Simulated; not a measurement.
# V_P (+1) in a 54-atom cell of BP (F-43m)

How does the lattice of BP (F-43m) respond to V_P at charge +1, and which states lie at the filling edge? The model is a cell of 54 host atoms with 1 P taken out.

Main program and level: unnamed code; plane-wave PAW DFT, r2SCAN and PBEsol; relaxation and single points of a defect supercell at fixed charge in a uniform background.

Report form: the programs' logs are mostly left out.

### 1. Set-up

The cell holds 53 atoms: 27 B and 26 P. Its edges and angles: a = 9.623 Å, b = 9.623 Å, c = 9.623 Å, α = 60.0°, β = 60.0°, γ = 60.0°. It derives from BP (space group F-43m). Nearest the centre at fractional (0.250, 0.583, 0.583): B34 at 1.96 Å, B16 at 1.96 Å, B28 at 1.96 Å, B32 at 1.96 Å, P15 at 3.21 Å, P21 at 3.21 Å, P6 at 3.21 Å, P13 at 3.21 Å. The cell carries charge +1.

As a file:

```xyz
53
Lattice="0.0000 6.8048 6.8048 6.8048 0.0000 6.8048 6.8048 6.8048 0.0000" Properties=species:S:1:pos:R:3 pbc="T T T"
B     0.0000    0.0000    0.0000
P     3.4024    3.4024    3.4024
B     2.2683    2.2683    0.0000
P     5.6707    5.6707    3.4024
B     4.5365    4.5365    0.0000
P     7.9389    7.9389    3.4024
B     2.2683    0.0000    2.2683
P     5.6707    3.4024    5.6707
B     4.5365    2.2683    2.2683
B     6.8048    4.5365    2.2683
P    10.2072    7.9389    5.6707
B     4.5365    0.0000    4.5365
P     7.9389    3.4024    7.9389
B     6.8048    2.2683    4.5365
P    10.2072    5.6707    7.9389
B     9.0731    4.5365    4.5365
P    12.4755    7.9389    7.9389
B     0.0000    2.2683    2.2683
P     3.4024    5.6707    5.6707
B     2.2683    4.5365    2.2683
P     5.6707    7.9389    5.6707
B     4.5365    6.8048    2.2683
P     7.9389   10.2072    5.6707
B     2.2683    2.2683    4.5365
P     5.6707    5.6707    7.9389
B     4.5365    4.5365    4.5365
P     7.9389    7.9389    7.9389
B     6.8048    6.8048    4.5365
P    10.2072   10.2072    7.9389
B     4.5365    2.2683    6.8048
P     7.9389    5.6707   10.2072
B     6.8048    4.5365    6.8048
P    10.2072    7.9389   10.2072
B     9.0731    6.8048    6.8048
P    12.4755   10.2072   10.2072
B     0.0000    4.5365    4.5365
P     3.4024    7.9389    7.9389
B     2.2683    6.8048    4.5365
P     5.6707   10.2072    7.9389
B     4.5365    9.0731    4.5365
P     7.9389   12.4755    7.9389
B     2.2683    4.5365    6.8048
P     5.6707    7.9389   10.2072
B     4.5365    6.8048    6.8048
P     7.9389   10.2072   10.2072
B     6.8048    9.0731    6.8048
P    10.2072   12.4755   10.2072
B     4.5365    4.5365    9.0731
P     7.9389    7.9389   12.4755
B     6.8048    6.8048    9.0731
P    10.2072   10.2072   12.4755
B     9.0731    9.0731    9.0731
P    12.4755   12.4755   12.4755
```

The host's dielectric constants go in as inputs: 9.31 for the electrons alone, 9.42 with the ions, computed on the host (DFPT, PBEsol, on the r2SCAN cell), and a cell off the functional's own equilibrium shifts the ionic part.

The cell's shortest repeat is 9.6 Å.

### 2. Geometry, r2SCAN

Each atom starts 0.05 Å or so off its site in a random direction: a symmetric start keeps its symmetry, and would miss off-centre moves and Jahn–Teller distortions. Forces are taken on a 2×2×2 shifted mesh. The cell holds 1 electron fewer than the neutral one, with a uniform background that keeps it neutral on the whole.

qp1.relax/input.yaml reads:

```yaml
crystal:
  lattice:
    - [0.0, 2.26826757, 2.26826757]
    - [2.26826757, 0.0, 2.26826757]
    - [2.26826757, 2.26826757, 0.0]
  atoms:
    - { symbol: B, position: [0.0, 0.0, 0.0] }
    - { symbol: P, position: [0.75, 0.75, 0.75] }
  supercell: [3, 3, 3]
  defects: [{ vacancy: 9 }]
total_charge: 1
basis:
  ecutwfc: 500
  xc_grid: 2
hamiltonian:
  xc: r2scan
kpoints:
  mp_grid: { grid: [2, 2, 2], shift: [0.5, 0.5, 0.5] }
scf:
  occupations: { method: fixed }
  max_iter: 60
output:
  forces: true
  charged_corrections: { epsilon: 9.31, static_epsilon: 9.42 }
relax:
  f_tol: 0.02
  max_steps: 80
  random_displacement: { amplitude: 0.05, seed: 3615 }
checkpoint:
  write: "../qp1.relax.run"
  compress: false
  write_wavefunctions: true
  write_every: 100000
```

Started as:

```console
dft run input.yaml --threads 4 --pin off --max-ram 7536MiB --backend cpu --events-out ev --progress --plain --runs-dir out
```

Run time: 1.7 min. Hardware: 4 threads of Arm Neoverse V2, shared host; peak memory 3 GiB; 6.6 min of CPU time.

Step by step:

| step | energy less that of the first step (eV) | largest force component (eV/Å) |
| --- | --- | --- |
| 1 | 0.0000 | 2.1927 |
| 2 | -1.5283 | 1.1293 |
| 3 | -1.9883 | 0.0752 |
| 4 | -1.9925 | 0.0225 |
| 5 | -1.9925 | 0.0088 |

The atoms that moved most (Å, from the sites as typed, ahead of the random displacement, the mean shift of all atoms taken out):

| atom | dx | dy | dz | length |
| --- | --- | --- | --- | --- |
| B28 | -0.109 | 0.111 | -0.109 | 0.190 |
| B32 | -0.109 | -0.109 | 0.110 | 0.190 |
| B16 | 0.110 | -0.109 | -0.109 | 0.190 |
| B34 | 0.099 | 0.099 | 0.099 | 0.172 |
| P4 | 0.009 | -0.020 | 0.009 | 0.024 |
| P45 | -0.020 | 0.009 | 0.009 | 0.024 |
| P8 | 0.009 | 0.009 | -0.020 | 0.024 |
| P27 | -0.018 | -0.010 | -0.010 | 0.023 |

The largest force component ends at 0.0088 eV/Å, within the tolerance of 0.02 eV/Å. The energy fell by 1.99 eV, counted from the randomly displaced start.

The atoms nearest to the centre after the run:

| atom | distance (Å) |
| --- | --- |
| B34 | 2.136 |
| B16 | 2.148 |
| B32 | 2.157 |
| B28 | 2.159 |
| P15 | 3.191 |
| P51 | 3.192 |
| P45 | 3.192 |
| P11 | 3.192 |
| P47 | 3.193 |
| P13 | 3.196 |
| P8 | 3.197 |
| P27 | 3.197 |
| P4 | 3.198 |
| P6 | 3.199 |
| P25 | 3.203 |
| P21 | 3.204 |

### 3. Single point on the relaxed structure

This run also reports how far each state near the gap is spread.

qp1.point/input.yaml reads:

```yaml
crystal:
  checkpoint: "../qp1.relax.run"
  host: checkpoint
total_charge: 1
basis:
  ecutwfc: 500
  xc_grid: 2
hamiltonian:
  xc: r2scan
kpoints:
  mp_grid: { grid: [2, 2, 2], shift: [0.5, 0.5, 0.5] }
scf:
  occupations: { method: fixed }
  max_iter: 60
output:
  forces: true
  eigenvalues: true
  charged_corrections:
    epsilon: 9.31
    static_epsilon: 9.42
    defect_position: [0.25, 0.583333, 0.583333]
  eigenstates: { localisation: true }
  populations: true
  band_densities: [{ bands: [v1, v1] }, { bands: [c1, c1] }]
  write_density: true
  write_potential: true
  volumetric_format: npy
  elf: true
checkpoint:
  read: "../qp1.relax.run"
  write: "../qp1.point.run"
  compress: false
  write_wavefunctions: false
  write_every: 100000
```

Wall time 21 s (4 threads); peak memory 2.6 GiB; 81 s of CPU time.

States next to the filling edge at the first k-point, on the run's own zero (eigenstates.tsv). The participation number counts the atoms that a state is spread over, of 53; bands count from 0.

| spin | band | energy (eV) | occupation | participation | largest share on | share |
| --- | --- | --- | --- | --- | --- | --- |
| both | 99 | 7.579 | 2.00 | 47.1 | B26 | 0.03 |
| both | 100 | 7.579 | 2.00 | 47.1 | B10 | 0.03 |
| both | 101 | 7.672 | 2.00 | 28.2 | B16 | 0.09 |
| both | 102 | 7.729 | 2.00 | 24.1 | B34 | 0.12 |
| both | 103 | 8.399 | 2.00 | 45.6 | B9 | 0.04 |
| both | 104 | 8.399 | 2.00 | 45.6 | B9 | 0.04 |
| both | 105 | 10.126 | 0.00 | 6.6 | B34 | 0.37 |
| both | 106 | 10.515 | 0.00 | 10.8 | B28 | 0.27 |
| both | 107 | 10.515 | 0.00 | 10.8 | B32 | 0.21 |
| both | 108 | 10.904 | 0.00 | 45.9 | B28 | 0.06 |
| both | 109 | 10.904 | 0.00 | 45.9 | B16 | 0.05 |

Under r2SCAN at the first k-point of a 2×2×2 shifted mesh, the highest filled state is spread over 46 of 53 atoms, and the lowest empty one, 1.73 eV above it, is spread over 7 of 53 atoms.

Löwdin populations of the atoms near the centre, and their excess over far atoms of the same element, which can also hold differences between inequivalent host sites (the log counts sites from 0):

| atom | distance from the centre (Å) | electrons | excess |
| --- | --- | --- | --- |
| B34 | 2.14 | 3.518 | -0.138 |
| B16 | 2.15 | 3.493 | -0.163 |
| B32 | 2.16 | 3.493 | -0.163 |
| B28 | 2.16 | 3.493 | -0.163 |
| P15 | 3.19 | 4.216 | -0.015 |
| P51 | 3.19 | 4.217 | -0.015 |
| P45 | 3.19 | 4.217 | -0.015 |
| P11 | 3.19 | 4.216 | -0.015 |

Smooth density of the highest filled band in the ac plane at fractional y = 0.583, through the centre, with atoms of P within 0.45 Å of it.

Values in units of 1e-2 Å⁻³, 13 rows by 16 columns, each cell a mean:
```
0.3 0.4 0.5 0.3 0.8 0.8 0.4 0.3 0.3 0.1 0.2 0.4 0.8 1.2 0.4 0.1
0.1 0.1 0.1 0.2 0.2 0.4 0.2 0.1 0.1 0.1 0.2 0.1 0.1 0.3 0.3 0.2
0.5 0.5 0.5 0.7 0.7 0.6 0.6 0.3 0.1 0.2 0.4 0.2 0.1 0.3 0.6 0.5
1.6 2.2 1.5 1.7 2.6 2.4 0.7 0.7 0.3 0.2 0.6 0.5 0.3 0.3 0.6 0.4
1.6 3.2 2.6 2.2 2.8 4.0 2.5 0.6 0.5 0.4 1.2 1.1 1.0 0.8 0.4 0.3
0.6 1.3 1.8 2.0 2.3 2.3 1.9 0.8 0.2 0.2 0.8 0.8 0.6 0.8 0.3 0.2
0.3 0.2 0.7 1.4 2.3 2.3 1.4 0.6 0.1 0.3 0.5 0.2 0.1 0.1 0.2 0.4
0.6 0.2 0.2 0.7 2.1 3.3 2.0 0.6 0.1 0.2 0.6 0.4 0.1 0.0 0.0 0.3
0.4 0.5 0.4 0.3 0.7 1.2 1.1 0.5 0.2 0.1 0.3 0.5 0.4 0.2 0.1 0.1
0.0 0.1 0.3 0.2 0.2 0.4 0.5 0.6 0.4 0.1 0.2 0.1 0.2 0.2 0.1 0.0
0.1 0.0 0.1 0.5 0.9 0.5 0.4 0.4 0.3 0.6 1.2 0.4 0.1 0.0 0.1 0.3
0.3 0.1 0.1 0.4 0.9 0.8 0.2 0.1 0.1 0.4 1.1 0.7 0.2 0.1 0.1 0.3
0.6 0.5 0.2 0.6 1.1 1.1 0.5 0.2 0.1 0.2 0.5 0.7 0.9 0.7 0.2 0.2
```
Columns run along a (9.6 Å), rows up along c (9.6 Å). Atoms in or near the plane, at fractional coordinates: P at (0.25, 0.25), P at (0.25, 0.92), P at (0.58, 0.25), P at (0.58, 0.58), P at (0.58, 0.92), P at (0.92, 0.25), P at (0.92, 0.58), P at (0.92, 0.92).

Smooth density of the lowest empty band in the ac plane at fractional y = 0.583, through the centre, with atoms of P within 0.45 Å of it.

Values in Å⁻³, 13 rows by 16 columns, each cell a mean:
```
0.002 0.001 0.001 0.002 0.009 0.009 0.004 0.001 0.001 0.000 0.001 0.003 0.005 0.006 0.002 0.002
0.003 0.001 0.001 0.003 0.003 0.005 0.003 0.001 0.000 0.000 0.000 0.000 0.001 0.004 0.006 0.002
0.015 0.010 0.003 0.007 0.013 0.007 0.007 0.004 0.001 0.001 0.001 0.001 0.001 0.005 0.008 0.003
0.038 0.039 0.012 0.007 0.026 0.036 0.010 0.007 0.004 0.003 0.006 0.007 0.003 0.004 0.008 0.003
0.028 0.049 0.022 0.006 0.012 0.037 0.035 0.010 0.005 0.005 0.013 0.015 0.013 0.009 0.005 0.004
0.007 0.015 0.013 0.007 0.005 0.008 0.014 0.011 0.006 0.001 0.008 0.007 0.007 0.011 0.004 0.002
0.002 0.002 0.004 0.009 0.017 0.017 0.009 0.004 0.002 0.001 0.002 0.001 0.001 0.001 0.002 0.002
0.003 0.002 0.002 0.008 0.029 0.054 0.036 0.011 0.002 0.001 0.002 0.002 0.000 0.000 0.000 0.001
0.001 0.003 0.002 0.003 0.009 0.023 0.025 0.012 0.005 0.001 0.003 0.002 0.001 0.000 0.000 0.001
0.000 0.001 0.002 0.002 0.002 0.005 0.005 0.004 0.004 0.001 0.002 0.001 0.000 0.000 0.000 0.000
0.000 0.000 0.001 0.007 0.011 0.005 0.005 0.006 0.006 0.004 0.007 0.003 0.001 0.000 0.000 0.000
0.001 0.000 0.000 0.004 0.012 0.011 0.002 0.001 0.001 0.002 0.009 0.014 0.006 0.001 0.000 0.001
0.003 0.002 0.001 0.005 0.012 0.014 0.006 0.001 0.000 0.001 0.005 0.015 0.014 0.006 0.001 0.002
```
Columns run along a (9.6 Å), rows up along c (9.6 Å). Atoms in or near the plane, at fractional coordinates: P at (0.25, 0.25), P at (0.25, 0.92), P at (0.58, 0.25), P at (0.58, 0.58), P at (0.58, 0.92), P at (0.92, 0.25), P at (0.92, 0.58), P at (0.92, 0.92).

ELF in the ac plane at fractional y = 0.583, through the centre, with atoms of P within 0.45 Å of it. It is the smooth field of the valence electrons, not physical close to the nuclei.

Ten even steps from '_' (0.01) to '@' (0.91), each cell a mean:
```
@@**##@@@@++::##@@%%**##@@@@++::##@@@@**##@@@@++::**@@
@@##++##@@==__..**%%##++##@@++____**@@##++##@@++____**
****--==**++..__::****----**++..__::****----**++..__..
##++::..::++########++::..::++####%%##++::__::++######
@@##--____--##@@@@@@##--____::**@@@@@@**::____::**@@@@
@@%%++::__..++%%@@@@##==::....--**%%%%##==::..::==**%%
**##**--....--++##********++==++****++++****++++**####
##**++==--::--==++++**%%@@%%**##@@%%**++##@@%%**##@@@@
@@##**==------====++**%%@@@@++::##@@%%**##@@@@++::**@@
@@%%**==------======++##%%@@==__..**%%##++##@@++__..**
****++::..::------::::--++**++..__::****----**++..__::
##++--..__..::----::..__..--++**######++::__::++**####
@@##--____..::====--::..____::**@@@@@@**::____::**@@@@
%%##==::..::==++++++++==--::::==**%%%%##==::..::==**%%
++++****++++##%%##++**%%##**++**##**++++****++++******
**++##@@%%**##@@@@##**%%@@%%**##@@%%**++##@@%%**##@@%%
@@**##@@@@++::**@@@@####@@@@++::**@@%%**##@@@@++::**@@
@@##++##@@==__..**@@##**%%@@++____**%%##++##@@==__..**
****----**++..__::****====**++::__::****----**++..__::
##++::..::++####%%##++::..::++**##%%##++::__::++######
@@**::____::**@@@@@@**::____::++@@@@@@**::____::**@@@@
%%##==::....==**%%%%**==::....--**%%%%##==::....--**%%
++++****++++******++++****++==******++++****++++******
**++##@@%%**##@@%%**++%%@@%%**##@@%%**++##@@%%**##@@%%
```
Columns run along a (9.6 Å), rows up along c (9.6 Å). Atoms in or near the plane, at fractional coordinates: P at (0.25, 0.25), P at (0.25, 0.92), P at (0.58, 0.25), P at (0.58, 0.58), P at (0.58, 0.92), P at (0.92, 0.25), P at (0.92, 0.58), P at (0.92, 0.92).

### 4. Single point, PBEsol

PBEsol on the same structure is run to see how far the result rests on the functional, though not on the errors that semilocal functionals share.

qp1.pbesol/input.yaml reads:

```yaml
crystal:
  checkpoint: "../qp1.relax.run"
  host: checkpoint
total_charge: 1
basis:
  ecutwfc: 420
  xc_grid: 2
hamiltonian:
  xc: pbesol
kpoints:
  mp_grid: { grid: [2, 2, 2], shift: [0.5, 0.5, 0.5] }
scf:
  occupations: { method: fermi_dirac, width: 0.01 }
  max_iter: 60
output:
  forces: true
  eigenvalues: true
  charged_corrections:
    epsilon: 9.31
    static_epsilon: 9.42
    defect_position: [0.25, 0.583333, 0.583333]
checkpoint:
  write: "../qp1.pbesol.run"
  compress: false
  write_wavefunctions: false
  write_every: 100000
```

Run time: 15 s. Hardware: 4 threads; peak memory 2.1 GiB.

Under PBEsol at a 2×2×2 shifted mesh the largest force component on this structure is 0.03 eV/Å. Filled and empty levels lie 1.00 eV apart, against 1.17 eV under r2SCAN at the same k-points.

From the caveats of place-levels on the r2SCAN run of this state at a 2×2×2 shifted mesh, each cut to its opening words:

- charge +1: its alignment with the host at atomic sites is doubtful: the mean over the far sites moves by -0.2165 eV from their farther parts to their nearer, more than [...]

### 5. Summary of results

```
charge                                                                 : +1
total moment                                                           : none, the run has no spin polarisation
energy gained in the first finished relaxation of this state as set up : 1.99 eV, from the randomly displaced start
largest displacement from the ideal sites (r2SCAN)                     : 0.19 Å
atoms nearest to the centre (r2SCAN)                                   : B 2.14, B 2.15, B 2.16, B 2.16, P 3.19, P 3.19, P 3.19, P 3.19, P 3.19, P 3.20, P 3.20, P 3.20, P 3.20, P 3.20 Å
correction by place-levels, image charge and alignment (r2SCAN)        : -0.23 eV
highest filled state at the first k-point                              : spread over 46 of 53 atoms
lowest empty state at the first k-point                                : 1.73 eV above it, spread over 7 of 53 atoms
```

**Reading.** At charge +1 the cell relaxes by 1.99 eV from its start (a figure that depends in part on that start) in its first finished relaxation; after the last one (r2SCAN) atoms stand up to 0.19 Å from the ideal sites; at the first k-point the highest filled state is spread over 46 of 53 atoms and the lowest empty one lies 1.73 eV above it. place-levels (r2SCAN) holds charge +1 at 0 μB, and puts (+2/+1) at -0.17 eV (with band filling) (no change of the lowest state) and (+1/0) at 0.60 eV above the valence top, with a gap of 1.41 eV. The energy fell by 1.993 eV from the randomly displaced start; against the sites as typed, B28 ends farthest off, by 0.19 Å, once the mean shift is taken out. Against a neutral run at the same places, place-levels reads the difference in charge as narrow (1.25 Å where it is widest against the cell, wide from 1.36 Å); the carrier so read can be that of either run. Keep in mind: r2SCAN makes the gap too small and tends to spread out bound carriers.

[Logs are printed without paths, hosts, clocks, repeated set-up lines and the standing remarks that a program may print on its own settings, such as how far it seeks lower states.]

[Hosts, paths, dates, database ids (printed as entryN), source tags and the programs' standing remarks are cut or masked in the printed files.]

[A defect's name tells the site on which it was built; relaxed atoms can leave that site.]

[For some hosts the program warned that the k-mesh of the response run may be too coarse for force constants and the static dielectric constant; such warnings are not shown here.]
